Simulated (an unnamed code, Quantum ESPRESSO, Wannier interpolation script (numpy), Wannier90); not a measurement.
# PdRh: spin Hall conductivity from Wannier functions, part 3 of 3

Wanted: a Wannier model of PdRh with spin–orbit coupling and its spin Hall conductivity.

Quantum ESPRESSO and Wannier90; PBE, plane waves, spinors with spin–orbit coupling; Wannier interpolation.

So far. Step 2 (The state with spin–orbit coupling): The run, held to time reversal, converged; its Fermi energy lies at 20.20 eV on this program's zero. Step 6 (A variant): The subspace is picked from the outer window, which must hold at least as many states as functions at every k-point. Its top has to go up.

In doubt: a PseudoDojo file used here is known to give poor structures and forces, which bears on pressures, cells, forces and phonons.

### Step 9. Sums over the zone

Level of this step: Wannier interpolation of PBE plane-wave DFT on spinors with spin-orbit coupling, PseudoDojo norm-conserving fully relativistic potentials; rigid bands, intrinsic parts (Wannier interpolation script (numpy)).

Now the model is summed over the zone. Several meshes show the convergence; the finer ones use the symmetry of the state to skip equivalent points.

A script takes Wannier90's subspace and gauge as they are, with no iterations of its own, and reads the exact spin matrices. Pairs of states closer than 0.02 eV are damped in the spin and orbital sums (the key broadening serves the optics alone). Meshes are rounded to multiples of the Wannier mesh, and the results are averaged over the point group, which imposes its zeros and equalities. The key l_leaves_out drops the listed p shells from the orbital operator. 

berry.in

```
seed = w
model = wannier90
reduce_mesh = true
fermi_energy = 20.19635
temperature = 300
threads = 4
electrons = 19
meshes = 18 18 18  42 42 42  66 66 66
outer_window = 12.68 63.66
frozen_window = 12.68 23.2
l_leaves_out = 2 5  # p shells of the metals
broadening = 0.05
```

The run is started by

```sh
python berry.py berry.in
```

Output:

```text
Wannier interpolation of Berry-phase quantities

 bands 74, functions 36, k-points 216 (6 6 6), neighbours 8
 states in the outer window: 66 to 72; frozen: 20 to 24
 subspace: Omega_I = 27.2988 A^2 [...]; least singular value of the projections 1.49e-01; [...]; share on the trial orbitals 0.9948
 total spread 47.7010 A^2
   n      centre (A)                     spread (A^2)
   1    0.0000    0.0000    0.0000     1.9561
   2    0.0000    0.0000    0.0000     1.9561
   3    0.0000    0.0000    0.0000     2.1037
   4    0.0000    0.0000    0.0000     2.1037
   5    0.0000    0.0000    0.0000     2.0124
   6    0.0000    0.0000    0.0000     2.0124
[...]
sums are averaged over 24 operations of the point group (12 with time reversal)
 Fermi level of the model for 19 electrons at 300 K: 20.2112 eV (+15 meV from the typed one)
 model ready after 8 s

 anomalous Hall conductivity at the Fermi level (S/cm)
   mesh            T = 0: yz          zx          xy    |  T: yz          zx          xy       seconds   points summed
   18   18   18          0.0         0.0         0.0  |         0.0         0.0         0.0       4.0      5832
   42   42   42          0.0         0.0         0.0  |         0.0         0.0         0.0       6.2      9504
   66   66   66          0.0         0.0         0.0  |         0.0         0.0         0.0      20.6     31536
 mesh 18 18 18: spin Hall z:xy x:yz y:zx     958.0    1289.9    1301.6; orbital    2101.7    1194.8    2362.0; Nernst   0.000   0.000   0.000
 mesh 42 42 42: spin Hall z:xy x:yz y:zx     983.6    1322.9    1323.2; orbital    2182.1    1231.3    2319.6; Nernst   0.000   0.000   0.000
 mesh 66 66 66: spin Hall z:xy x:yz y:zx    1089.2    1316.9    1326.5; orbital    2194.4    1207.6    2321.9; Nernst   0.000   0.000   0.000
 largest part removed by the averaging on the shifted mesh 18 18 18 (noise of model and mesh): ahc 0, shc 187, ohc 164

 at the Fermi level, T = 300 K: states below 19.003, density of states 3.765 /eV a cell
[...]
plasma energies xx yy zz (eV):    7.046    7.046    6.939
[...]
spin Hall conductivity ((hbar/e) S/cm); rows current, columns field
   x       -28.1        0.0        0.0
             0.0       28.1     1316.9
             0.0    -1326.5        0.0
   y         0.0       28.1    -1316.9
            28.1        0.0        0.0
          1326.5        0.0        0.0
   z         0.0     1089.2        0.0
         -1089.2        0.0        0.0
             0.0        0.0        0.0
 orbital (atom-centred) Hall conductivity ((hbar/e) S/cm); rows current, columns field
   x       464.9        0.0        0.0
             0.0     -464.9     1207.6
             0.0    -2321.9        0.0
   y         0.0     -464.9    -1207.6
          -464.9        0.0        0.0
          2321.9        0.0        0.0
   z         0.0     2194.4        0.0
         -2194.4        0.0        0.0
             0.0        0.0        0.0
[...]
done after 39 s
```

Run time: 40 s. Hardware: 4 threads of Arm Neoverse V2, shared host; peak memory 0.74 GiB.

The model follows the run's bands within 1.5 eV of the Fermi energy to 4.5 meV r.m.s. and 56 meV at worst, inside the 50 and 400 meV that were set as limits.

On the meshes from coarse to fine the spin Hall component z:xy at 300 K reads 958, 984 and 1089 (hbar/e) S/cm. The last step changes it by about 10 %.

T = 300 K, mesh [66, 66, 66]. Spin Hall conductivity against shift of the Fermi energy, zero at the neutral filling; values in (hbar/e) S/cm:

```
shift of the Fermi energy (eV)   z:xy  x:yz  y:zx
                         -1.50   65.1  67.1  78.2
                         -1.40    146   230   167
                         -1.35    109   284   201
                         -1.25   37.2   324   262
                         -1.20  -31.5   291   249
                         -1.10  -11.2   130   112
                         -1.00    163   129   131
                         -0.95    212   166   175
                         -0.85    289   232   253
                         -0.75    378   304   346
                         -0.70    423   338   402
                         -0.60    607   410   512
                         -0.55    731   487   566
                         -0.45    948   659   692
                         -0.35   1090   764   784
                         -0.30   1102   816   852
                         -0.20    967   951  1002
                         -0.10    835  1124  1179
                         -0.05    928  1216  1260
                          0.00   1089  1317  1326
                          0.05   1238  1361  1333
                          0.10   1340  1357  1303
                          0.20   1471  1280  1192
                          0.30   1364  1142  1052
                          0.35   1268  1037   966
                          0.45   1134   811   775
                          0.55    969   603   587
                          0.60    852   513   501
                          0.70    689   411   403
                          0.75    641   373   367
                          0.85    542   344   342
                          0.95    388   278   275
                          1.00    341   262   260
                          1.10    282   240   238
                          1.20    244   224   222
                          1.25    230   217   216
                          1.35    205   207   206
                          1.40    195   206   204
                          1.50    178   199   198
```

The orbital current is built from atom-centred L of d and f shells and p of p-block atoms; its size, and at times its sign, hang on that choice and on the model.

T = 300 K, mesh [66, 66, 66]. The orbital Hall conductivity by shift of the Fermi energy, zero at the neutral filling; values in (hbar/e) S/cm:

```
shift of the Fermi energy (eV)   z:xy   x:yz   y:zx
                         -1.50   4464   3692   3682
                         -1.35   4527   3428   3994
                         -1.20   4030   3624   4192
                         -1.05   3740   3825   4080
                         -0.95   3740   3879   4090
                         -0.80   3708   3904   4228
                         -0.65   3618   3910   4389
                         -0.50   3484   3872   4376
                         -0.35   3203   3596   3888
                         -0.20   2705   2905   3250
                         -0.05   2310   1767   2613
                          0.00   2194   1208   2322
                          0.05   2049    729   2002
                          0.20   1334    184   1065
                          0.35    566  -31.1    330
                          0.50    219   -302     94
                          0.65  -64.1   -431   -6.7
                          0.80   -177   -315   -100
                          0.95   -184   -180   -145
                          1.05   -122  -99.9  -78.3
                          1.20  -38.8    5.3    0.6
                          1.35   21.5   79.8   59.1
                          1.50   73.5    130    112
```

Lorentzian half width 0.05 eV; sound only where both levels lie in the frozen window. Interband conductivity against photon energy:

```
photon energy (eV)  Re xx = Re yy (S/cm)  Re zz (S/cm)
            0.0000                  3203          4201
            0.2500                 14921         17004
            0.5000                 13593         12479
            0.7500                  9175          8604
            1.0000                  7887          7157
            1.2500                  7463          7403
            1.5000                  6229          5781
            1.7500                  5180          4935
            2.0000                  5053          4510
            2.2500                  4929          4285
            2.5000                  4842          4575
            2.7500                  4961          4380
            3.0000                  4210          5231
            3.2500                  3821          4245
            3.5000                  3145          3185
            3.7500                  2891          2921
            4.0000                  2877          2977
            4.2500                  2752          2834
            4.5000                  2728          2675
            4.7500                  2639          2590
            5.0000                  2762          2797
            5.2500                  2981          3071
            5.5000                  2810          2745
            5.7500                  2479          2453
            6.0000                  2160          2172
```

### Step 10. Spin Hall conductivity by postw90

postw90 gives one component by its own formula, as a check of size and sign.

w.win

```
(the same file with)
berry = true
berry_task = shc
shc_method = qiao
berry_kmesh = 18 18 18
shc_alpha = 1
shc_beta = 2
shc_gamma = 3
kubo_adpt_smr = false
kubo_smr_fixed_en_width = 0.05
fermi_energy_min = 19.1964
fermi_energy_max = 21.1964
fermi_energy_step = 0.1
```

The run is started by

```sh
OMP_NUM_THREADS=1 mpirun -n 4 postw90.x w > shc.out
```

Output:

```text
[excerpt: banners, tables of k-points and intermediate centres left out]
                                    SYSTEM
                                    ------
                              Lattice Vectors (Ang)
                    a_1     1.379215   0.796290   4.495246
                    a_2    -1.379215   0.796290   4.495246
                    a_3     0.000000  -1.592580   4.495246
                   Unit Cell Volume:      29.62157  (Ang^3)
                        Reciprocal-Space Vectors (Ang^-1)
                    b_1     2.277812   1.315095   0.465913
                    b_2    -2.277812   1.315095   0.465913
                    b_3    -0.000000  -2.630191   0.465913
 *----------------------------------------------------------------------------*
 |   Site       Fractional Coordinate          Cartesian Coordinate (Ang)     |
 +----------------------------------------------------------------------------+
 | pd   1   0.00000   0.00000   0.00000   |    0.00000   0.00000   0.00000    |
 | rh   1   0.50000   0.50000   0.50000   |    0.00000   0.00000   6.74287    |
 *----------------------------------------------------------------------------*
 *-------------------------------- POSTW90 -----------------------------------*
 |  Number of Wannier Functions               :                36             |
 |  Number of electrons per state             :                 1             |
 |  Scissor shift applied to conduction bands :             0.000             |
 |  Number of valence bands                   :       not defined             |
 |  Fermi energy     :      21 steps from   19.196 to   21.196 eV             |
 |  Output verbosity (1=low, 5=high)          :                 1             |
 |  Timing Level (1=low, 5=high)              :                 1             |
[... cut ...]
 +----------------------------------------------------------------------------+
 | Completeness relation is fully satisfied [Eq. (B1), PRB 56, 12847 (1997)]  |
 +----------------------------------------------------------------------------+
 |                  b_k Vectors (Ang^-1) and Weights (Ang^2)                  |
 |                  ----------------------------------------                  |
 |            No.         b_k(x)      b_k(y)      b_k(z)        w_b           |
 |            ---        --------------------------------     --------        |
 +----------------------------------------------------------------------------+
 |                           b_k Directions (Ang^-1)                          |
 |                           -----------------------                          |
 |            No.           x           y           z                         |
 |            ---        --------------------------------                     |
 +----------------------------------------------------------------------------+
 Reading restart information from file w.chk :
 written on   at 01:22:57 ... done
 Reading overlaps from w.mmn in get_AA_R
 Reading spin matrices from w.spn in get_SS_R : Created
 Reading spin matrices from w.spn in get_SHC_R : Created
 Reading overlaps from w.mmn in get_SHC_R
 Properties calculated in module  b e r r y
   * Spin Hall Conductivity
     Qiao's SHC (Phys.Rev.B 98.214402)
     Fermi energy scan
 Calculation started
   k-points       wall      diff
 Interpolation grid: 18 18 18
 Using fixed smearing
       fixed smearing width    0.050 eV
 Output data files related to Spin Hall conductivity:
   * w-shc-fermiscan.dat
 All done: postw90 exiting
```

T = 0 K, mesh [18, 18, 18]. Spin Hall conductivity, z:xy against shift of the Fermi energy, zero at the Fermi energy typed for the model:

```
shift of the Fermi energy (eV)  spin Hall conductivity, z:xy ((hbar/e) S/cm)
                        -1.000                                           158
                        -0.900                                           274
                        -0.800                                           552
                        -0.700                                           533
                        -0.600                                           690
                        -0.500                                           539
                        -0.400                                          1048
                        -0.300                                          2040
                        -0.200                                          1352
                        -0.100                                          1121
                         0.000                                           915
                         0.100                                          1092
                         0.200                                          1226
                         0.300                                           878
                         0.400                                          39.5
                         0.500                                          1848
                         0.600                                           633
                         0.700                                           819
                         0.800                                           612
                         0.900                                           569
                         1.000                                           241
```

The scan is centred on the Fermi energy typed for the model. At zero temperature and on this coarse mesh it is a rough check: at zero shift it gives 915, and the dense sum at 300 K gave 1089 for this component. The two also damp close pairs of states differently (0.05 and 0.02 eV), which matters where spin–orbit splittings are that small.

### Step 11. A check by hand

The volume an atom is 14.81 Å³, and its cube root, d = 2.46 Å, serves as a length scale. One conductance quantum over that length gives (e²/h)/d = 3.874×10⁻⁵ S / 2.46×10⁻⁸ cm = 1575 S/cm. The computed 1089 (ħ/e) × S/cm is 0.69 of that. For a sample with a resistivity of 50 μΩ cm (σ = 2×10⁴ S/cm, a value assumed for the example) the spin Hall angle, θ = (2e/ħ) σ_s/σ, would be 2 × 1089/20000 = 11 %; authors who leave out the factor 2 quote half of that.

### Step 12. Results

```
spin Hall conductivity z:xy (spin:current,field) at 300 K                                        : 1089 (hbar/e) S/cm
orbital Hall conductivity z:xy at 300 K, atom-centred L of d and f shells and p of p-block atoms : 2194 (hbar/e) S/cm
Wannier functions                                                                                : 36, miss along the path 4.5 meV r.m.s. near the Fermi energy
```

**Reading.** The spin Hall conductivity z:xy is 1089 (hbar/e) S/cm, a sizeable value. Within ±1.0 eV this spin Hall component is largest in size, about 1471, with the Fermi energy shifted by 0.20 eV; away from zero shift the mesh wasn't checked. Along the transition series the intrinsic spin Hall conductivity tends to be negative up to about seven s and d electrons an atom and positive beyond, following the sign of L·S. This crystal has 9.5, and its sign follows the trend. Only the intrinsic part is computed; wherever there are carriers, scattering adds side-jump and skew parts of either sign. The cell comes from a database of computed structures and need not be a phase that has been made.

[Logs and program files are shortened in this print: banners, set-up blocks, solver, clock and traceback lines can be left out without a mark of their own.]

[Logs are printed without paths, hosts, clocks, repeated set-up lines and the standing remarks that a program may print on its own settings, such as how far it seeks lower states.]

[Hosts, paths, dates, database ids (printed as entryN), source tags and the programs' standing remarks are cut or masked in the printed files.]

[Where a cell is said to come from a database of computed structures, the database is the Materials Project.]

[Lattice constants of own cells that a recipe calls measured were typed without a cited source.]

[This study's Quantum ESPRESSO runs used version 7.5.]
